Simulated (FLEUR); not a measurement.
# Collinear magnetic orders of Fe2B with FLEUR, part 2 of 3

A self-consistent run ends on one state, which hangs on the start. Several orders of Fe2B are started in FLEUR and their energies compared.

FLEUR MaX-R8.1; PBE; all-electron FLAPW, Dirac cores, scalar-relativistic bands.

So far, largest spin moment in the muffin-tin sphere (μB): step 2 (start 1: ferro ++++) 1.96.

The database entry behind the starting cell differs from later determinations by our own check (0.1 to 0.3 % short, probably kX units), so it need not match the best structure at ambient conditions.

### Step 3. Start 2: antiferro +-+-

An opposed order shows whether neighbours prefer unlike signs.

inp.xml reads:

```
<?xml version="1.0" encoding="UTF-8" standalone="no"?>
<fleurInput fleurInputVersion="0.39">
   <comment>
      Fe2B
   </comment>
   <calculationSetup>
      <cutoffs Kmax="4.0" Gmax="12.0" GmaxXC="12.0" numbands="0"/>
      <scfLoop itmax="90" minDistance="0.00002" maxIterBroyd="15" imix="Anderson" alpha="0.05" precondParam="0.0" spinf="2.0" sdNocoIR="T"/>
      <coreElectrons ctail="T" frcor="F" kcrel="0" coretail_lmax="0"/>
      <xcFunctional name="pbe" relativisticCorrections="F"/>
      <magnetism jspins="2"/>
      <soc l_soc="F" theta="0.0" phi="0.0" spav="F"/>
      <expertModes spex="0" secvar="F"/>
      <geometryOptimization l_f="F" forcealpha="1.0" forcemix="BFGS" epsdisp="0.00001" epsforce="0.00001"/>
      <ldaU l_linMix="F" mixParam="0.05" spinf="1.0"/>
   </calculationSetup>
   <cell>
      <bzIntegration valenceElectrons="70.0" mode="hist" fermiSmearingEnergy="0.00367493">
         <kPointListSelection listName="default-1"/>
         <xi:include xmlns:xi="http://www.w3.org/2001/XInclude" href="kpts.xml"> </xi:include>
      </bzIntegration>
      <xi:include xmlns:xi="http://www.w3.org/2001/XInclude" href="sym.xml"> </xi:include>
      <bulkLattice scale="1.0">
         <bravaisMatrix>
            <row-1>   -4.8178567546676998     4.8178567546676998     4.0062193841519997</row-1>
            <row-2>    4.8178567546676998    -4.8178567546676998     4.0062193841519997</row-2>
            <row-3>    4.8178567546676998     4.8178567546676998    -4.0062193841519997</row-3>
         </bravaisMatrix>
      </bulkLattice>
   </cell>
   <atomSpecies>
      <species name="Iron (Fe) 2.801" element="Fe" atomicNumber="26">
         <mtSphere radius="2.05" gridPoints="677" logIncrement="0.018"/>
         <atomicCutoffs lmax="8" lnonsphr="6"/>
         <electronConfig flipSpins="F">
            <coreConfig>(1s1/2) (2s1/2) (2p1/2) (2p3/2)</coreConfig>
            <valenceConfig>(3s1/2) (3p1/2) (3p3/2) (4s1/2) (3d3/2) (3d5/2)</valenceConfig>
            <stateOccupation state="(3d3/2)" spinUp="1.4005" spinDown="0.9995"/>
            <stateOccupation state="(3d5/2)" spinUp="3.0" spinDown="0.6"/>
         </electronConfig>
         <energyParameters s="4" p="4" d="3" f="4"/>
         <lo type="SCLO" l="0" n="3" eDeriv="0"/>
         <lo type="SCLO" l="1" n="3" eDeriv="0"/>
      </species>
      <species name="Iron (Fe) -2.801" element="Fe" atomicNumber="26">
         <mtSphere radius="2.05" gridPoints="677" logIncrement="0.018"/>
         <atomicCutoffs lmax="8" lnonsphr="6"/>
         <electronConfig flipSpins="F">
            <coreConfig>(1s1/2) (2s1/2) (2p1/2) (2p3/2)</coreConfig>
            <valenceConfig>(3s1/2) (3p1/2) (3p3/2) (4s1/2) (3d3/2) (3d5/2)</valenceConfig>
            <stateOccupation state="(3d3/2)" spinUp="0.9995" spinDown="1.4005"/>
            <stateOccupation state="(3d5/2)" spinUp="0.6" spinDown="3.0"/>
         </electronConfig>
         <energyParameters s="4" p="4" d="3" f="4"/>
         <lo type="SCLO" l="0" n="3" eDeriv="0"/>
         <lo type="SCLO" l="1" n="3" eDeriv="0"/>
      </species>
      <species name="Boron (B)" element="B" atomicNumber="5">
         <mtSphere radius="1.95" gridPoints="645" logIncrement="0.016"/>
         <atomicCutoffs lmax="8" lnonsphr="6"/>
         <electronConfig flipSpins="F">
            <coreConfig>(1s1/2)</coreConfig>
            <valenceConfig>(2s1/2) (2p1/2) (2p3/2)</valenceConfig>
            <stateOccupation state="(2p1/2)" spinUp="0.166667" spinDown="0.166667"/>
            <stateOccupation state="(2p3/2)" spinUp="0.333333" spinDown="0.333333"/>
         </electronConfig>
         <energyParameters s="2" p="2" d="3" f="4"/>
      </species>
   </atomSpecies>
   <atomGroups>
      <atomGroup species="Iron (Fe) 2.801">
         <relPos label="                   1">.1670000000 -.3330000000 -.1660000000</relPos>
         <relPos label="                   3">-.1670000000 .3330000000 .1660000000</relPos>
         <force calculate="T" relaxXYZ="TTT"/>
      </atomGroup>
      <atomGroup species="Iron (Fe) -2.801">
         <relPos label="                   2">.3330000000 .1670000000 1.000/2.000</relPos>
         <relPos label="                   4">-.3330000000 -.1670000000 1.000/2.000</relPos>
         <force calculate="T" relaxXYZ="TTT"/>
      </atomGroup>
      <atomGroup species="Boron (B)">
         <relPos label="                   5">-1.000/4.000 -1.000/4.000 .0000000000</relPos>
         <relPos label="                   6">1.000/4.000 1.000/4.000 .0000000000</relPos>
         <force calculate="T" relaxXYZ="TTT"/>
      </atomGroup>
   </atomGroups>
   <output dos="F" band="F" slice="F">
      <bandDOS minEnergy="-.5*Htr" maxEnergy="0.5*Htr" sigma="0.015" storeEVData="T"/>
      <plotting iplot="0" polar="F">
         <plot TwoD="T" vec1="  1.0  0.0  0.0" vec2="  0.0  1.0  0.0" vec3="  0.0  0.0  1.0" zero="  0.0  0.0  0.0" file="plot"/>
      </plotting>
      <moessbauerParams electricFieldGradient="F" isomerShift="F" coreHyperfine="F" valenceHyperfine="F"/>
   </output>
</fleurInput>
```

crystal.txt reads:

```
Fe2B
&input film=F cartesian=F /
-2.54950000000  2.54950000000  2.12000000000
2.54950000000  -2.54950000000  2.12000000000
2.54950000000  2.54950000000  -2.12000000000
1.8897261246
1.0 1.0 1.0

6
26 0.16700000000  0.66700000000  0.83400000000 : 2.801
26 0.33300000000  0.16700000000  0.50000000000 : -2.801
26 0.83300000000  0.33300000000  0.16600000000 : 2.801
26 0.66700000000  0.83300000000  0.50000000000 : -2.801
5 0.75000000000  0.75000000000  0.00000000000
5 0.25000000000  0.25000000000  0.00000000000

&kpt div1=12 div2=12 div3=12 gamma=T /
```

Run with:

```sh
$ OMP_NUM_THREADS=1 inpgen -f crystal.txt > inpgen.log  # inp.xml is then edited as shown
$ OMP_NUM_THREADS=1 mpirun -n 4 fleur_MPI > fleur.log
```

Output:

```text
[banner, memory and clock lines left out]
Welcome to FLEUR        (www.flapw.de)
      MaX-Release 8.1          (www.max-centre.eu)

 ========== k-point set info ==========
 Selected k-point list: default-1
 k-point list type: mesh
 12 x 12 x 12
 Number of k points: 280

 ------------Calculation Setup---------------------------
 Number of PE/node        :            4
 Number of OMP-threads    :            1
 k-points in parallel     :            4
 pe's per k-point         :            1
 No of k-point loops      :           70
 Eigenvalue solver        :       lapack
 Number of basis functions:          457
 Approximate size of matrices (H+S) per k-point:         0.003 GB
Nuclear radius smaller than smallest radial mesh point for atom type 3 -- skipping its core isomer shift
 Iteration:     1   Distance:      20.31678018 me/bohr^3
Nuclear radius smaller than smallest radial mesh point for atom type 3 -- skipping its core isomer shift
 Iteration:     2   Distance:      16.85992261 me/bohr^3
Nuclear radius smaller than smallest radial mesh point for atom type 3 -- skipping its core isomer shift
 Iteration:     3   Distance:      14.43935839 me/bohr^3
Nuclear radius smaller than smallest radial mesh point for atom type 3 -- skipping its core isomer shift
 Iteration:     4   Distance:      10.41820455 me/bohr^3
Nuclear radius smaller than smallest radial mesh point for atom type 3 -- skipping its core isomer shift
 Iteration:     5   Distance:       4.99478213 me/bohr^3
Nuclear radius smaller than smallest radial mesh point for atom type 3 -- skipping its core isomer shift
 Iteration:     6   Distance:       4.41896934 me/bohr^3
Nuclear radius smaller than smallest radial mesh point for atom type 3 -- skipping its core isomer shift
 Iteration:     7   Distance:       2.39558089 me/bohr^3
Nuclear radius smaller than smallest radial mesh point for atom type 3 -- skipping its core isomer shift
 Iteration:     8   Distance:       2.58357218 me/bohr^3
Nuclear radius smaller than smallest radial mesh point for atom type 3 -- skipping its core isomer shift
 Iteration:     9   Distance:       1.35439740 me/bohr^3
Nuclear radius smaller than smallest radial mesh point for atom type 3 -- skipping its core isomer shift
 Iteration:    10   Distance:       1.72111210 me/bohr^3
Nuclear radius smaller than smallest radial mesh point for atom type 3 -- skipping its core isomer shift
 Iteration:    11   Distance:       0.77089593 me/bohr^3
Nuclear radius smaller than smallest radial mesh point for atom type 3 -- skipping its core isomer shift
 Iteration:    12   Distance:       0.68600210 me/bohr^3
Nuclear radius smaller than smallest radial mesh point for atom type 3 -- skipping its core isomer shift
 Iteration:    13   Distance:       0.29161974 me/bohr^3
Nuclear radius smaller than smallest radial mesh point for atom type 3 -- skipping its core isomer shift
 Iteration:    14   Distance:       0.12374511 me/bohr^3
Nuclear radius smaller than smallest radial mesh point for atom type 3 -- skipping its core isomer shift
 Iteration:    15   Distance:       0.10443140 me/bohr^3
Nuclear radius smaller than smallest radial mesh point for atom type 3 -- skipping its core isomer shift
 Iteration:    16   Distance:       0.10340708 me/bohr^3
Nuclear radius smaller than smallest radial mesh point for atom type 3 -- skipping its core isomer shift
 Iteration:    17   Distance:       0.09462929 me/bohr^3
Nuclear radius smaller than smallest radial mesh point for atom type 3 -- skipping its core isomer shift
 Iteration:    18   Distance:       0.04056837 me/bohr^3
Nuclear radius smaller than smallest radial mesh point for atom type 3 -- skipping its core isomer shift
 Iteration:    19   Distance:       0.01444530 me/bohr^3
Nuclear radius smaller than smallest radial mesh point for atom type 3 -- skipping its core isomer shift
 Iteration:    20   Distance:       0.00786520 me/bohr^3
Nuclear radius smaller than smallest radial mesh point for atom type 3 -- skipping its core isomer shift
 Iteration:    21   Distance:       0.00729479 me/bohr^3
Nuclear radius smaller than smallest radial mesh point for atom type 3 -- skipping its core isomer shift
 Iteration:    22   Distance:       0.00241477 me/bohr^3
Nuclear radius smaller than smallest radial mesh point for atom type 3 -- skipping its core isomer shift
 Iteration:    23   Distance:       0.00244845 me/bohr^3
Nuclear radius smaller than smallest radial mesh point for atom type 3 -- skipping its core isomer shift
 Iteration:    24   Distance:       0.00117005 me/bohr^3
Nuclear radius smaller than smallest radial mesh point for atom type 3 -- skipping its core isomer shift
 Iteration:    25   Distance:       0.00079911 me/bohr^3
Nuclear radius smaller than smallest radial mesh point for atom type 3 -- skipping its core isomer shift
 Iteration:    26   Distance:       0.00028163 me/bohr^3
Nuclear radius smaller than smallest radial mesh point for atom type 3 -- skipping its core isomer shift
 Iteration:    27   Distance:       0.00038072 me/bohr^3
Nuclear radius smaller than smallest radial mesh point for atom type 3 -- skipping its core isomer shift
 Iteration:    28   Distance:       0.00006329 me/bohr^3
Nuclear radius smaller than smallest radial mesh point for atom type 3 -- skipping its core isomer shift
 Iteration:    29   Distance:       0.00001898 me/bohr^3

 ********************************************************************
 Run finished successfully
 Stop message:
   all done
 ********************************************************************

--- out.xml (last complete iteration) ---
<iteration numberForCurrentRun="   29" overallNumber="   29">
         [... left out ...]
         <bandgap value="0.0015448923" units="eV"/>
         <sumValenceSingleParticleEnergies value="-46.8032069724" units="Htr"/>
         <FermiEnergy value="0.4344364235" units="Htr"/>
         <valenceDensity>
            <mtCharges spin="1">
               <mtCharge atomType="1" total="7.9316252" s="1.1239006" p="3.1265771" d="3.6716708" f="0.0080322"/>
               <mtCharge atomType="2" total="6.3835112" s="1.1177938" p="3.1163430" d="2.1401614" f="0.0078328"/>
               <mtCharge atomType="3" total="1.2091408" s="0.4224985" p="0.7179934" d="0.0555211" f="0.0103210"/>
            </mtCharges>
            <mtCharges spin="2">
               <mtCharge atomType="1" total="6.3835112" s="1.1177938" p="3.1163430" d="2.1401614" f="0.0078328"/>
               <mtCharge atomType="2" total="7.9316252" s="1.1239006" p="3.1265771" d="3.6716708" f="0.0080322"/>
               <mtCharge atomType="3" total="1.2091408" s="0.4224985" p="0.7179934" d="0.0555211" f="0.0103210"/>
            </mtCharges>
            <spinDependentCharge spin="1" total="35.0000000" interstitial="3.9514456" mtSpheres="31.0485544"/>
            <spinDependentCharge spin="2" total="35.0000000" interstitial="3.9514456" mtSpheres="31.0485544"/>
            <totalCharge value="70.0000000000"/>
         </valenceDensity>
         [... left out ...]
         <magneticMomentsInMTSpheres units="muBohr">
            <globalMagMoment atomType="1" vec="0.00000   0.00000   1.54811"/>
            <localMagMoment atomType="1" vec="0.00000   0.00000   1.54811"/>
            <globalMagMoment atomType="2" vec="0.00000   0.00000  -1.54811"/>
            <localMagMoment atomType="2" vec="0.00000   0.00000  -1.54811"/>
            <globalMagMoment atomType="3" vec="0.00000   0.00000   0.00000"/>
            <localMagMoment atomType="3" vec="0.00000   0.00000   0.00000"/>
         </magneticMomentsInMTSpheres>
         [... left out ...]
         <totalEnergy value="    -5140.9469098538" units="Htr">
            <sumOfEigenvalues value="    -2957.4787719257">
               <coreElectrons value="-2910.6755649533"/>
               <valenceElectrons value="-46.8032069724"/>
            </sumOfEigenvalues>
            <densityCoulombPotentialIntegral value="-7866.7982613738"/>
            <densityEffectivePotentialIntegral value="-8167.6989244861"/>
            <chargeDenXCDenIntegral value="-231.8968950826"/>
            <FockExchangeEnergyValence value="0.0000000000"/>
            <FockExchangeEnergyCore value="0.0000000000"/>
         [... left out ...]
            <tkbTimesEntropy value="0.0086443583"/>
            <freeEnergy value="-5140.9555542121"/>
            <extrapolationTo0K value="-5140.9512320329"/>
         </totalEnergy>
         <densityConvergence units="me/bohr^3">
            <chargeDensity spin="1" distance="0.0000115973"/>
            <chargeDensity spin="2" distance="0.0000115966"/>
            <overallChargeDensity distance="0.0000133347"/>
            <spinDensity distance="0.0000189774"/>
         </densityConvergence>
      </iteration>
```

Elapsed: 6.8 min, on 4 MPI ranks of Intel Xeon 6975P-C (Granite Rapids), shared host; peak memory 0.42 GiB; 27 min of CPU time.

Spin moment in the muffin-tin sphere by atom:

```csv
atom,spin moment in the muffin-tin sphere (μB)
Fe1,1.55
Fe2,-1.55
Fe3,1.55
Fe4,-1.55
B5,0.00
B6,0.00
```

Read from the output:

* free energy: -139892.5273 eV
* program's band gap on this mesh (in a metal only a level spacing): 0.001545 eV
* magnetization: 0 μB
* final state: antiferromagnetic

It lies 149 meV a seeded atom over the first start, and its largest moment is 1.55 μB against 1.96 μB.

### Step 4. Order 3, typed as antiferro ++--

Reversing part of the moments tests the sign of the couplings between them.

Changes to inp.xml since step 3:

```diff
@@ -72,3 +72,3 @@
          <relPos label="                   1">.1670000000 -.3330000000 -.1660000000</relPos>
-         <relPos label="                   3">-.1670000000 .3330000000 .1660000000</relPos>
+         <relPos label="                   2">.3330000000 .1670000000 1.000/2.000</relPos>
          <force calculate="T" relaxXYZ="TTT"/>
@@ -76,3 +76,3 @@
       <atomGroup species="Iron (Fe) -2.801">
-         <relPos label="                   2">.3330000000 .1670000000 1.000/2.000</relPos>
+         <relPos label="                   3">-.1670000000 .3330000000 .1660000000</relPos>
          <relPos label="                   4">-.3330000000 -.1670000000 1.000/2.000</relPos>
```

Changes to crystal.txt since step 3:

```diff
@@ -10,4 +10,4 @@
 26 0.16700000000  0.66700000000  0.83400000000 : 2.801
-26 0.33300000000  0.16700000000  0.50000000000 : -2.801
-26 0.83300000000  0.33300000000  0.16600000000 : 2.801
+26 0.33300000000  0.16700000000  0.50000000000 : 2.801
+26 0.83300000000  0.33300000000  0.16600000000 : -2.801
 26 0.66700000000  0.83300000000  0.50000000000 : -2.801
```

Output:

```text
[banner, memory and clock lines left out]
Welcome to FLEUR        (www.flapw.de)
      MaX-Release 8.1          (www.max-centre.eu)

 ========== k-point set info ==========
 Selected k-point list: default-1
 k-point list type: mesh
 12 x 12 x 12
 Number of k points: 280

 [... set-up left out ...]
 Iteration:     1   Distance:      21.60883463 me/bohr^3
Nuclear radius smaller than smallest radial mesh point for atom type 3 -- skipping its core isomer shift
 Iteration:     2   Distance:      17.84354016 me/bohr^3
[...]
<sumOfEigenvalues value="    -2957.6948039165">
               <coreElectrons value="-2910.8419251166"/>
               <valenceElectrons value="-46.8528787999"/>
            </sumOfEigenvalues>
         [... left out ...]
            <freeEnergy value="-5140.9486195461"/>
            <extrapolationTo0K value="-5140.9421686440"/>
         </totalEnergy>
         <densityConvergence units="me/bohr^3">
            <chargeDensity spin="1" distance="0.0000050416"/>
            <chargeDensity spin="2" distance="0.0000052630"/>
            <overallChargeDensity distance="0.0000053397"/>
            <spinDensity distance="0.0000088159"/>
         </densityConvergence>
      </iteration>
```

Run time: 29 min. Hardware: 4 MPI ranks; peak memory 0.59 GiB; 1.9 h of CPU time.

Spin moment in the muffin-tin sphere by atom:

```csv
atom,spin moment in the muffin-tin sphere (μB)
Fe1,0.960
Fe2,0.960
Fe3,-0.960
Fe4,-0.960
B5,0.000
B6,0.000
```

Read from the output:

```yaml
free_energy: -139892.3386 eV
program_s_band_gap_on_this_mesh_in_a_metal_only_a_level_spacing: 1.11e-6 eV
magnetization: 0 μB
final_state: antiferromagnetic
```

It lies 196 meV a seeded atom over the first start, and its largest moment is 0.960 μB against 1.96 μB.

### Step 5. Ranking

Free energies are divided by the number of seeded atoms.

Orders:

```csv
start,final state,typed order kept,energy over the lowest (meV a seeded atom),largest sphere moment (μB),net moment (μB a primitive cell),mesh matched,CPU time (s)
ferro ++++,"ferromagnetic, with opposed induced moments",yes,0,1.964,7.484,yes,830.3
antiferro +-+-,antiferromagnetic,yes,149.1,1.548,0,yes,1621
antiferro ++--,antiferromagnetic,yes,196.3,0.9602,0,yes,6934
```

(Continued in part 3 of 3.)

[Logs and program files are shortened in this print: banners, set-up blocks, solver, clock and traceback lines can be left out without a mark of their own.]

[Logs are printed without paths, hosts, clocks, repeated set-up lines and the standing remarks that a program may print on its own settings, such as how far it seeks lower states.]

[Hosts, paths, dates, database ids (printed as entryN), source tags and the programs' standing remarks are cut or masked in the printed files.]

[Where a cell is said to come from a database of computed structures, the database is the Materials Project.]
